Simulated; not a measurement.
**Charge state 0 of Ni_B in BP (F-43m)**

How does the lattice of BP (F-43m) respond to Ni_B at charge 0, and which states lie at the filling edge? The model is a cell of 54 host atoms with 1 B taken out and 1 Ni put in.

Main program and level: unnamed code; plane-wave PAW DFT, r2SCAN; relaxation and single points of a defect supercell.

### 1. Starting point

The cell holds 54 atoms: 26 B, 27 P and 1 Ni. Its edges and angles: a = 9.623 Å, b = 9.623 Å, c = 9.623 Å, α = 60.0°, β = 60.0°, γ = 60.0°. It derives from BP (space group F-43m). Nearest the centre at fractional (0.667, 0.333, 0.667): Ni47 at 0.00 Å, P22 at 1.96 Å, P40 at 1.96 Å, P24 at 1.96 Å, P28 at 1.96 Å, B41 at 3.21 Å, B35 at 3.21 Å, B29 at 3.21 Å.

Screening for the image-charge correction: ε∞ = 9.31, ε0 = 9.42, computed on the host (DFPT, PBEsol, on the r2SCAN cell), and a cell off the functional's own equilibrium shifts the ionic part.

The cell's shortest repeat is 9.6 Å.

The total moment is held at 1 μB.

### 2. Relaxation, r2SCAN

Each atom starts 0.05 Å or so off its site in a random direction: a symmetric start keeps its symmetry, and would miss off-centre moves and Jahn–Teller distortions. Forces are taken on a 2×2×2 shifted mesh. The electron count is odd, so at least one spin is unpaired; this run locks the moment at 1 μB.

File q0_M1.relax/input.yaml:

```yaml
crystal:
  lattice:
    - [0.0, 6.80455623, 6.80455623]
    - [6.80455623, 0.0, 6.80455623]
    - [6.80455623, 6.80455623, 0.0]
  atoms:
    - { symbol: B, position: [0.0, 0.0, 0.0] }
    - { symbol: P, position: [0.25, 0.25, 0.25] }
    - { symbol: B, position: [0.0, 0.0, 0.33333333] }
    - { symbol: P, position: [0.25, 0.25, 0.58333333] }
    - { symbol: B, position: [0.0, 0.0, 0.66666667] }
    - { symbol: P, position: [0.25, 0.25, 0.91666667] }
    - { symbol: B, position: [0.0, 0.33333333, 0.0] }
    - { symbol: P, position: [0.25, 0.58333333, 0.25] }
    - { symbol: B, position: [0.0, 0.33333333, 0.33333333] }
    - { symbol: P, position: [0.25, 0.58333333, 0.58333333] }
    - { symbol: B, position: [0.0, 0.33333333, 0.66666667] }
    - { symbol: P, position: [0.25, 0.58333333, 0.91666667] }
    - { symbol: B, position: [0.0, 0.66666667, 0.0] }
    - { symbol: P, position: [0.25, 0.91666667, 0.25] }
    - { symbol: B, position: [0.0, 0.66666667, 0.33333333] }
    - { symbol: P, position: [0.25, 0.91666667, 0.58333333] }
    - { symbol: B, position: [0.0, 0.66666667, 0.66666667] }
    - { symbol: P, position: [0.25, 0.91666667, 0.91666667] }
    - { symbol: B, position: [0.33333333, 0.0, 0.0] }
    - { symbol: P, position: [0.58333333, 0.25, 0.25] }
    - { symbol: B, position: [0.33333333, 0.0, 0.33333333] }
    - { symbol: P, position: [0.58333333, 0.25, 0.58333333] }
    - { symbol: B, position: [0.33333333, 0.0, 0.66666667] }
    - { symbol: P, position: [0.58333333, 0.25, 0.91666667] }
    - { symbol: B, position: [0.33333333, 0.33333333, 0.0] }
    - { symbol: P, position: [0.58333333, 0.58333333, 0.25] }
    - { symbol: B, position: [0.33333333, 0.33333333, 0.33333333] }
    - { symbol: P, position: [0.58333333, 0.58333333, 0.58333333] }
    - { symbol: B, position: [0.33333333, 0.33333333, 0.66666667] }
    - { symbol: P, position: [0.58333333, 0.58333333, 0.91666667] }
    - { symbol: B, position: [0.33333333, 0.66666667, 0.0] }
    - { symbol: P, position: [0.58333333, 0.91666667, 0.25] }
    - { symbol: B, position: [0.33333333, 0.66666667, 0.33333333] }
    - { symbol: P, position: [0.58333333, 0.91666667, 0.58333333] }
    - { symbol: B, position: [0.33333333, 0.66666667, 0.66666667] }
    - { symbol: P, position: [0.58333333, 0.91666667, 0.91666667] }
    - { symbol: B, position: [0.66666667, 0.0, 0.0] }
    - { symbol: P, position: [0.91666667, 0.25, 0.25] }
    - { symbol: B, position: [0.66666667, 0.0, 0.33333333] }
    - { symbol: P, position: [0.91666667, 0.25, 0.58333333] }
    - { symbol: B, position: [0.66666667, 0.0, 0.66666667] }
    - { symbol: P, position: [0.91666667, 0.25, 0.91666667] }
    - { symbol: B, position: [0.66666667, 0.33333333, 0.0] }
    - { symbol: P, position: [0.91666667, 0.58333333, 0.25] }
    - { symbol: B, position: [0.66666667, 0.33333333, 0.33333333] }
    - { symbol: P, position: [0.91666667, 0.58333333, 0.58333333] }
    - { symbol: Ni, position: [0.66666667, 0.33333333, 0.66666667], spin: 1.0 }
    - { symbol: P, position: [0.91666667, 0.58333333, 0.91666667] }
    - { symbol: B, position: [0.66666667, 0.66666667, 0.0] }
    - { symbol: P, position: [0.91666667, 0.91666667, 0.25] }
    - { symbol: B, position: [0.66666667, 0.66666667, 0.33333333] }
    - { symbol: P, position: [0.91666667, 0.91666667, 0.58333333] }
    - { symbol: B, position: [0.66666667, 0.66666667, 0.66666667] }
    - { symbol: P, position: [0.91666667, 0.91666667, 0.91666667] }
  host:
    repeats: [3, 3, 3]
    atoms:
      - { symbol: B, position: [0.0, 0.0, 0.0] }
      - { symbol: P, position: [0.75, 0.75, 0.75] }
basis:
  ecutwfc: 500
  xc_grid: 2
hamiltonian:
  xc: r2scan
  pseudopotentials: { kind: paw, paw: { folder: soft_1 } }
kpoints:
  mp_grid: { grid: [2, 2, 2], shift: [0.5, 0.5, 0.5] }
magnetization:
  spin_polarized: true
  initial_magnetization: 1
  spin_locking: { lock_magnetization: hard }
scf:
  occupations: { method: fixed }
  max_iter: 100
output:
  forces: true
  charged_corrections:
    epsilon: 9.31
    static_epsilon: 9.42
    defect_position: [0.666667, 0.333333, 0.666667]
relax:
  f_tol: 0.02
  max_steps: 80
  random_displacement: { amplitude: 0.05, seed: 7706 }
checkpoint:
  write: "../q0_M1.relax.run"
  compress: false
  write_wavefunctions: true
  write_every: 100000
```

Launch:

```bash
$ dft run input.yaml --threads 4 --pin off --max-ram 7536MiB --backend cpu --events-out ev --progress --plain --runs-dir out
```

Numbers of over 12 decimals in the logs are rounded to 6 here.

What it wrote:

```text
[... repeated set-up lines and file paths are left out, and long positions are rounded to six places ...]
Warning: This run holds its total moment fixed (magnetization.spin_locking.lock_magnetization: hard) and mixes its density by anderson or broyden (scf.mixing.algorithm, typed or taken by auto). [...]
Engine: dft, aarch64-unknown-linux-gnu
Pseudopotentials: kind: paw
Pseudopotential: B, paw, valence charge 3, recommended cutoff 500 eV (meta_gga), soft_1/B.paw
Pseudopotential: P, paw, valence charge 5, recommended cutoff 500 eV (meta_gga), soft_1/P.paw
Pseudopotential: Ni, paw, valence charge 18, recommended cutoff 500 eV (meta_gga), soft_1/Ni.paw
Functional definition: r2SCAN
  parameter k0 = 0.174
  parameter k1 = 0.065
  parameter a1 = 4.9479
  exchange = r2scan_x(k0 = k0, k1 = k1, a1 = a1)
  correlation = r2scan_c
Crystal: 54 atoms, lattice volume = 630.129 Å³
Basis set: ecut = 500 eV, 16049 PW (Γ), exchange–correlation on 144×144×144 points (8 copies of the dense FFT grid, shifted against one another)
Bands: 170, of which v1, the nominal top of the filled ones, is band 116 counted from 1 (115 counted from 0)
Symmetry: 1 space group operations
k-points: 4 of 8 (time reversal used)
Non-local potential: B, projectors of the file, l = 0: 2, l = 1: 2, l = 2: 1
Non-local potential: P, projectors of the file, l = 0: 2, l = 1: 2, l = 2: 1
Non-local potential: Ni, projectors of the file, l = 0: 3, l = 1: 2, l = 2: 3, l = 3: 1
PAW form: soft (Blöchl's): semilocal exchange-correlation on the pseudo side does not see the compensation charge
PAW frozen core: B, regenerated for the run's functional (the file was generated under x = pbe(κ = 0.804, μ = 0.219515), c = pbe(β = 0.066725))
PAW frozen core: P, regenerated for the run's functional (the file was generated under x = pbe(κ = 0.804, μ = 0.219515), c = pbe(β = 0.066725))
PAW frozen core: Ni, regenerated for the run's functional (the file was generated under x = pbe(κ = 0.804, μ = 0.219515), c = pbe(β = 0.066725))
PAW one-centre angular grid: B, 302 points (default); XC on 223 of its mesh's 2233 points in the sphere
PAW one-centre angular grid: P, 302 points (default); XC on 160 Gauss nodes
PAW one-centre angular grid: Ni, 590 points (default); XC on 160 Gauss nodes
Initial density: superposition of atomic densities (chi_scale 0.1, normalization cell)
Starting moments: Σ|m| = 1 μB on 1 of 54 sites
Initial wavefunctions: pseudopotential atomic-orbital guess
Functional: x = r2scan, c = r2scan; τ floored in thin density (d = 2e-4 eV/Å³)
SCF iter   1: F=—  HF=-30444.398076 eV  |F-HF|=—  |Δ(HF+E_count)|=         —  Δρ=4.85e-2 (↑4.18e-2 ↓4.85e-2)  dr2=5.15e1  dr2_τ=1.40e0  dr2_m=8.71e-1  M=1.000 μB ∫|m|=1.007 μB  β_m=1.20  ethr=3.10e-3  ⟨swp⟩=5.1  Hψ=4873  notcnv=0  defer=410
preconditioner: auto → Resta (q_TF=auto, 2.308 Å⁻¹)  ε∞=4.7  [insulator: Δε(μ)=0.105 eV  Ē_g=11.537 eV  n_scr=136 (ndim 8)  ℏωp=22.1 eV  f_vac=0.000  ε∞_Penn≈4.7]
spin=Collinear: Resta preconditioning applied to the charge; magnetization (m = ρ↑ − ρ↓) channel mixes plain (no charge-response kernel on spin).
SCF iter   2: F=—  HF=-30437.946921 eV  |F-HF|=—  |Δ(HF+E_count)|=    6.45e0  Δρ=3.31e-2 (↑3.00e-2 ↓3.31e-2)  dr2=2.30e1  dr2_τ=5.06e-2  dr2_m=1.18e-1  M=1.000 μB ∫|m|=1.098 μB  β_m=1.20  ethr=3.10e-3  ⟨swp⟩=4.0  Hψ=2425  notcnv=0  defer=411  κ⁻¹=1.0e0(r=1)
SCF iter   3: F=—  HF=-30436.165087 eV  |F-HF|=—  |Δ(HF+E_count)|=    1.78e0  Δρ=2.62e-2 (↑2.01e-2 ↓2.62e-2)  dr2=1.25e1  dr2_τ=2.55e-2  dr2_m=1.86e-1  M=1.000 μB ∫|m|=1.067 μB  β_m=1.20  ethr=3.10e-3  ⟨swp⟩=3.0  Hψ=2016  notcnv=0  defer=395  κ⁻¹=3.5e-1(r=2)
SCF iter   4: F=—  HF=-30434.754966 eV  |F-HF|=—  |Δ(HF+E_count)|=    1.41e0  Δρ=7.96e-3 (↑7.96e-3 ↓7.38e-3)  dr2=1.30e0  dr2_τ=4.89e-3  dr2_m=4.42e-3  M=1.000 μB ∫|m|=1.099 μB  β_m=1.20  ethr=3.10e-3  ⟨swp⟩=3.9  Hψ=2671  notcnv=0  defer=395  κ⁻¹=2.8e-2(r=3)
SCF iter   5: F=—  HF=-30434.730017 eV  |F-HF|=—  |Δ(HF+E_count)|=   2.49e-2  Δρ=4.04e-3 (↑4.04e-3 ↓4.01e-3)  dr2=4.43e-1  dr2_τ=1.13e-3  dr2_m=7.32e-4  M=1.000 μB ∫|m|=1.078 μB  β_m=1.20  ethr=5.65e-4  ⟨swp⟩=2.0  Hψ=1058  notcnv=0  defer=419  κ⁻¹=4.4e-3(r=4)
SCF iter   6: F=—  HF=-30434.726886 eV  |F-HF|=—  |Δ(HF+E_count)|=   3.13e-3  Δρ=1.15e-3 (↑1.15e-3 ↓9.66e-4)  dr2=1.65e-2  dr2_τ=3.49e-4  dr2_m=1.20e-3  M=1.000 μB ∫|m|=1.067 μB  β_m=1.20  ethr=1.92e-4  ⟨swp⟩=3.0  Hψ=1952  notcnv=0  defer=420  κ⁻¹=8.7e-4(r=5)
SCF iter   7: F=—  HF=-30434.731948 eV  |F-HF|=—  |Δ(HF+E_count)|=   5.06e-3  Δρ=7.26e-4 (↑7.26e-4 ↓7.25e-4)  dr2=7.38e-3  dr2_τ=2.00e-4  dr2_m=4.52e-6  M=1.000 μB ∫|m|=1.069 μB  β_m=1.20  ethr=7.16e-6  ⟨swp⟩=3.0  Hψ=1860  notcnv=0  defer=420  κ⁻¹=2.5e-5(r=6)
SCF iter   8: F=—  HF=-30434.735595 eV  |F-HF|=—  |Δ(HF+E_count)|=   3.65e-3  Δρ=1.56e-4 (↑1.42e-4 ↓1.56e-4)  dr2=4.52e-4  dr2_τ=4.73e-6  dr2_m=1.36e-5  M=1.000 μB ∫|m|=1.072 μB  β_m=1.20  ethr=3.20e-6  ⟨swp⟩=2.8  Hψ=2464  notcnv=0  defer=420  κ⁻¹=2.7e-6(r=7)
SCF iter   9: F=—  HF=-30434.735774 eV  |F-HF|=—  |Δ(HF+E_count)|=   1.79e-4  Δρ=1.10e-4 (↑8.96e-5 ↓1.10e-4)  dr2=2.32e-4  dr2_τ=8.05e-7  dr2_m=2.31e-6  M=1.000 μB ∫|m|=1.070 μB  β_m=1.20  ethr=1.96e-7  ⟨swp⟩=2.4  Hψ=1610  notcnv=0  defer=420  κ⁻¹=1.8e-6(r=8)
SCF iter  10: F=—  HF=-30434.735825 eV  |F-HF|=—  |Δ(HF+E_count)|=   5.11e-5  Δρ=3.50e-5 (↑2.12e-5 ↓3.50e-5)  dr2=1.48e-5  dr2_τ=1.84e-7  dr2_m=1.08e-6  M=1.000 μB ∫|m|=1.068 μB  β_m=1.20  ethr=1.00e-7  ⟨swp⟩=2.1  Hψ=1708  notcnv=0  defer=420  κ⁻¹=5.1e-7(r=8)
SCF iter  11: F=—  HF=-30434.735828 eV  |F-HF|=—  |Δ(HF+E_count)|=   2.49e-6  Δρ=2.37e-5 (↑1.48e-5 ↓2.37e-5)  dr2=7.98e-6  dr2_τ=1.23e-7  dr2_m=1.70e-7  M=1.000 μB ∫|m|=1.069 μB  β_m=1.20  ethr=4.33e-9  ⟨swp⟩=5.0  Hψ=3677  notcnv=0  κ⁻¹=8.9e-8(r=8)
SCF iter  12: F=—  HF=-30434.735827 eV  |F-HF|=—  |Δ(HF+E_count)|=   1.27e-6  Δρ=8.58e-6 (↑4.79e-6 ↓8.58e-6)  dr2=8.16e-7  dr2_τ=3.35e-8  dr2_m=4.53e-8  M=1.000 μB ∫|m|=1.069 μB  β_m=1.20  ethr=3.45e-9  ⟨swp⟩=4.0  Hψ=3315  notcnv=0  κ⁻¹=5.0e-7(r=8)
SCF iter  13: F=-30434.735827 eV  HF=-30434.735827 eV  |F-HF|=1.65e-7  |Δ(HF+E_count)|=   8.64e-9  Δρ=2.13e-6 (↑2.13e-6 ↓1.86e-6)  dr2=4.63e-8  dr2_τ=3.28e-9  dr2_m=6.47e-9  M=1.000 μB ∫|m|=1.069 μB  ethr=3.53e-10  ⟨swp⟩=3.8  Hψ=3246  notcnv=0
SCF 1 converged in 13 iterations: F = -30434.735827 eV  dr2 = 4.63e-8
  greatest PAW one-centre occupation: 1.001 electrons in one spin orbital (limit 2), on the Ni atom at site 46 (counted from 0), in its partial waves of l = 1
[...]
SCF iter   5: F=—  HF=-30436.688413 eV  |F-HF|=—  |Δ(HF+E_count)|=   1.69e-4  Δρ=2.86e-5 (↑2.76e-5 ↓2.86e-5)  dr2=1.35e-5  dr2_τ=6.85e-8  dr2_m=9.28e-8  M=1.000 μB ∫|m|=1.091 μB  β_m=1.20  ethr=1.30e-8  ⟨swp⟩=2.0  Hψ=2049  notcnv=0  defer=419  κ⁻¹=2.1e-3(r=4)
SCF iter   6: F=—  HF=-30436.688437 eV  |F-HF|=—  |Δ(HF+E_count)|=   2.31e-5  Δρ=1.58e-5 (↑1.58e-5 ↓9.03e-6)  dr2=2.07e-6  dr2_τ=1.75e-8  dr2_m=4.23e-7  M=1.000 μB ∫|m|=1.091 μB  β_m=1.20  ethr=5.83e-9  ⟨swp⟩=2.9  Hψ=1918  notcnv=0  defer=419  κ⁻¹=3.7e-4(r=5)
SCF iter   7: F=—  HF=-30436.688441 eV  |F-HF|=—  |Δ(HF+E_count)|=   4.73e-6  Δρ=1.07e-5 (↑1.07e-5 ↓7.72e-6)  dr2=1.23e-6  dr2_τ=7.84e-9  dr2_m=2.09e-7  M=1.000 μB ∫|m|=1.091 μB  β_m=1.20  ethr=8.95e-10  ⟨swp⟩=3.0  Hψ=1927  notcnv=0  defer=419  κ⁻¹=2.4e-4(r=6)
SCF iter   8: F=—  HF=-30436.688444 eV  |F-HF|=—  |Δ(HF+E_count)|=   2.21e-6  Δρ=7.42e-6 (↑7.42e-6 ↓5.56e-6)  dr2=6.47e-7  dr2_τ=4.06e-9  dr2_m=8.70e-8  M=1.000 μB ∫|m|=1.091 μB  β_m=1.20  ethr=5.33e-10  ⟨swp⟩=3.0  Hψ=1962  notcnv=0  defer=419  κ⁻¹=2.5e-5(r=7)
SCF iter   9: F=—  HF=-30436.688446 eV  |F-HF|=—  |Δ(HF+E_count)|=   2.92e-6  Δρ=3.86e-6 (↑3.68e-6 ↓3.86e-6)  dr2=2.17e-7  dr2_τ=1.28e-9  dr2_m=7.16e-9  M=1.000 μB ∫|m|=1.091 μB  β_m=1.20  ethr=2.80e-10  ⟨swp⟩=3.4  Hψ=2371  notcnv=0  defer=419  κ⁻¹=1.2e-5(r=8)
SCF iter  10: F=—  HF=-30436.688448 eV  |F-HF|=—  |Δ(HF+E_count)|=   1.55e-6  Δρ=2.10e-6 (↑2.10e-6 ↓1.82e-6)  dr2=4.66e-8  dr2_τ=3.71e-10  dr2_m=8.01e-9  M=1.000 μB ∫|m|=1.090 μB  β_m=1.20  ethr=4.33e-11  ⟨swp⟩=5.9  Hψ=4552  notcnv=0  κ⁻¹=2.5e-5(r=8)
SCF iter  11: F=—  HF=-30436.688448 eV  |F-HF|=—  |Δ(HF+E_count)|=   3.78e-7  Δρ=1.25e-6 (↑1.25e-6 ↓1.11e-6)  dr2=1.58e-8  dr2_τ=1.60e-10  dr2_m=3.40e-9  M=1.000 μB ∫|m|=1.090 μB  β_m=1.20  ethr=2.02e-11  ⟨swp⟩=5.2  Hψ=4300  notcnv=0  κ⁻¹=1.5e-5(r=8)
SCF iter  12: F=—  HF=-30436.688449 eV  |F-HF|=—  |Δ(HF+E_count)|=   1.78e-7  Δρ=5.78e-7 (↑5.78e-7 ↓5.73e-7)  dr2=2.82e-9  dr2_τ=3.66e-11  dr2_m=1.03e-9  M=1.000 μB ∫|m|=1.090 μB  β_m=1.20  ethr=6.82e-12  ⟨swp⟩=5.2  Hψ=4112  notcnv=0  κ⁻¹=4.9e-5(r=8)
SCF iter  13: F=-30436.688449 eV  HF=-30436.688449 eV  |F-HF|=4.85e-9  |Δ(HF+E_count)|=   3.49e-8  Δρ=2.78e-7 (↑2.78e-7 ↓2.70e-7)  dr2=8.61e-10  dr2_τ=9.26e-12  dr2_m=1.24e-10  M=1.000 μB ∫|m|=1.090 μB  ethr=1.22e-12  ⟨swp⟩=4.6  Hψ=3610  notcnv=0
SCF 13 converged in 13 iterations: F = -30436.688449 eV  dr2 = 8.61e-10
relax step  13: F+E_penalty+E_count = -30436.68844857 eV  Δ(F+E_penalty+E_count) = -2.471e-5 eV  max|allowed force component| = 1.427e-2 eV/Å  Δτ_max = 0.0074 Å  (13 SCF iters, accepted)
NSCF: frozen V_eff on 4 k-points
the band table was solved once a step of the walk had ended and its energy, with any forces and stress, was formed, with the checks that follow a solve (8084 applications of the Hamiltonian). They found nothing against the state; [...]
iter 1 solved again at ethr=1.00e-12 eV; its pass at ethr=3.10e-3 eV (dr2=8.77e-10 eV) is discarded
SCF iter   1: F=—  HF=-30436.688449 eV  |F-HF|=—  |Δ(HF+E_count)|=         —  Δρ=2.78e-7 (↑2.78e-7 ↓2.70e-7)  dr2=8.60e-10  dr2_τ=9.28e-12  dr2_m=1.25e-10  M=1.000 μB ∫|m|=1.090 μB  β_m=1.20  ethr=1.00e-12  ⟨swp⟩=2.0  Hψ=4714  notcnv=0
SCF iter   2: F=-30436.688449 eV  HF=-30436.688449 eV  |F-HF|=3.71e-9  |Δ(HF+E_count)|=   2.56e-9  Δρ=2.44e-7 (↑2.44e-7 ↓2.13e-7)  dr2=6.33e-10  dr2_τ=5.61e-12  dr2_m=9.32e-11  M=1.000 μB ∫|m|=1.090 μB  ethr=1.00e-12  ⟨swp⟩=3.0  Hψ=2568  notcnv=0
SCF 14 converged in 2 iterations: F = -30436.688449 eV  dr2 = 6.33e-10
NSCF: frozen V_eff on 4 k-points
the band table was solved once a step of the walk had ended and its energy, with any forces and stress, was formed, with the checks that follow a solve (5004 applications of the Hamiltonian). They found nothing against the state; [...]
SCF converged after 2 iterations
Stability not checked: this state was not tested for a lower state beside it, because the mixer in use, unlike msr1, does not test its closes by its own steps (another_mixer; see scf.mixing.algorithm and scf.lower_state_search)
Magnetization: 1.0000 μB (116.0000 up, 115.0000 down)
Absolute magnetization: 1.0927 μB (∫|ρ↑−ρ↓|, with the PAW one-centre terms)
Spin contamination: 0.0102 ħ² per cell (⟨S²⟩ above its minimum at these occupations)
Per-site moments (μB) at R_I (Å): [(0.000367034, 0.809265), (0.00442709, 0.806637), (-0.000316132, 0.809526), [... 51 left out ...]
Free energy (F): -30436.688449 eV
Harris-Foulkes:  -30436.688449 eV  (|F-HF|=3.71e-9)
Internal energy: -30436.688449 eV  (E = F + TS)
E sigma→0 (E₀):  -30436.688449 eV
Fermi energy:    10.205930 (↑ 10.266217, ↓ 10.052583) eV
--- Per-component energies (eV) ---
  E_band       = 75.961596
  E_kinetic    = 3562.466831
  E_local      = -7104.491938  (includes V_loc(G=0)·N_el)
  E_nonlocal   = 929.156152
  E_hartree    = 3260.009413
  E_xc         = -2821.803039
  E_vxc        = -3068.591532  (∫ρ·V_xc dr)
  E_paw        = -19023.193820  (= ΣΔE_a)
  E_vpaw       = -905.695544  (= ΣTr[D̂ρ^β])
  E_aug_tail   = 0.000494  (compensation charges beyond the density's cutoff)
  E_vtau       = 143.098639  (kinetic-family band-sum trace: ∫τ·v_τ [+ j·A + Jᵃ·Aᵃ] dr)
  E_ewald      = -9235.600237
  E_core_change = -3.232306  (= ΣΔE_core)
  E_smearing   = -0.000000  (= −TS)
  E_closure    = 0.000000  (closes the sum)
  Σ components = -30436.688449   (vs F -30436.688449, Δ=0.00e0)
--- Forces (eV/Å), atoms counted from 1 ---
  atom   1  B     -0.00049256    -0.00169917     0.00021365
  atom   2  P     -0.00050351    -0.00314288     0.00507308
  [... 19 atoms left out ...]
  atom  22  P      0.01253960     0.00773579    -0.00491959
  [... 1 atom left out ...]
  atom  24  P      0.00271402     0.00033354     0.00029665
  atom  25  B      0.00086821     0.00392359    -0.00373015
  [... 2 atoms left out ...]
  atom  28  P     -0.00017387     0.00616844     0.00937317
  atom  29  B     -0.00837873    -0.00171752    -0.00389439
  [... 5 atoms left out ...]
  atom  35  B     -0.00606779     0.00449557    -0.00512378
  [... 4 atoms left out ...]
  atom  40  P      0.01073141     0.00167561     0.01011482
  atom  41  B     -0.00387831    -0.00474040    -0.00393162
  [... 3 atoms left out ...]
  atom  45  B     -0.00664947    -0.00553322     0.00631317
  [... 1 atom left out ...]
  atom  47  Ni    -0.01435694    -0.00794141    -0.00510417
  [... 7 atoms left out ...]
  max |Σ_I F_I| component: 4.72e-3 eV/Å
--- Band table (eV; the first three rows and the last of 8) ---
  k-point 0 ↑: bands = ["-97.8819", "-56.8341", "-56.7821", "-56.7580", [... 162 left out ...] "15.7236", "15.7683", "16.0052", "16.0107"]
  k-point 1 ↑: bands = ["-97.8819", "-56.8341", "-56.7821", "-56.7580", [... 162 left out ...] "15.7985", "15.8059", "16.0185", "16.0327"]
  [... further k-points left out ...]
--- Relaxed structure (13 steps of the walk, 11 accepted, 0 SCFs on fresh bases) ---
  F+E_penalty+E_count = -30436.68844857 eV   max|allowed force component| = 1.427e-2 eV/Å
  atoms:
    - { symbol: B, position: [-0.000441, 0.000701, 8.828163042177317e-5] }
    - { symbol: P, position: [0.249969, 0.250245, 0.250260] }
    [... 19 atoms left out ...]
    - { symbol: P, position: [0.577012, 0.244669, 0.577347] }
    [... 1 atom left out ...]
    - { symbol: P, position: [0.577551, 0.247699, 0.931847] }
    - { symbol: B, position: [0.331446, 0.334600, 0.000662] }
    [... 2 atoms left out ...]
    - { symbol: P, position: [0.576623, 0.599770, 0.580667] }
    - { symbol: B, position: [0.331008, 0.333529, 0.666194] }
    [... 5 atoms left out ...]
    - { symbol: B, position: [0.330849, 0.668584, 0.667278] }
    [... 4 atoms left out ...]
    - { symbol: P, position: [0.934040, 0.244626, 0.578423] }
    - { symbol: B, position: [0.666017, -0.001595, 0.666166] }
    [... 3 atoms left out ...]
    - { symbol: B, position: [0.665985, 0.333452, 0.331059] }
    [... 1 atom left out ...]
    - { symbol: Ni, position: [0.667798, 0.333002, 0.664752] }
    [... 7 atoms left out ...]
```

Run time: 16 min. Hardware: 4 threads of Arm Neoverse V1, shared host; peak memory 3.7 GiB; 64 min of CPU time.

[end of part 1 of 2]

[Logs are printed without paths, hosts, clocks, repeated set-up lines and the standing remarks that a program may print on its own settings, such as how far it seeks lower states.]

[Hosts, paths, dates, database ids (printed as entryN), source tags and the programs' standing remarks are cut or masked in the printed files.]

[A defect's name tells the site on which it was built; relaxed atoms can leave that site.]

[For some hosts the program warned that the k-mesh of the response run may be too coarse for force constants and the static dielectric constant; such warnings are not shown here.]
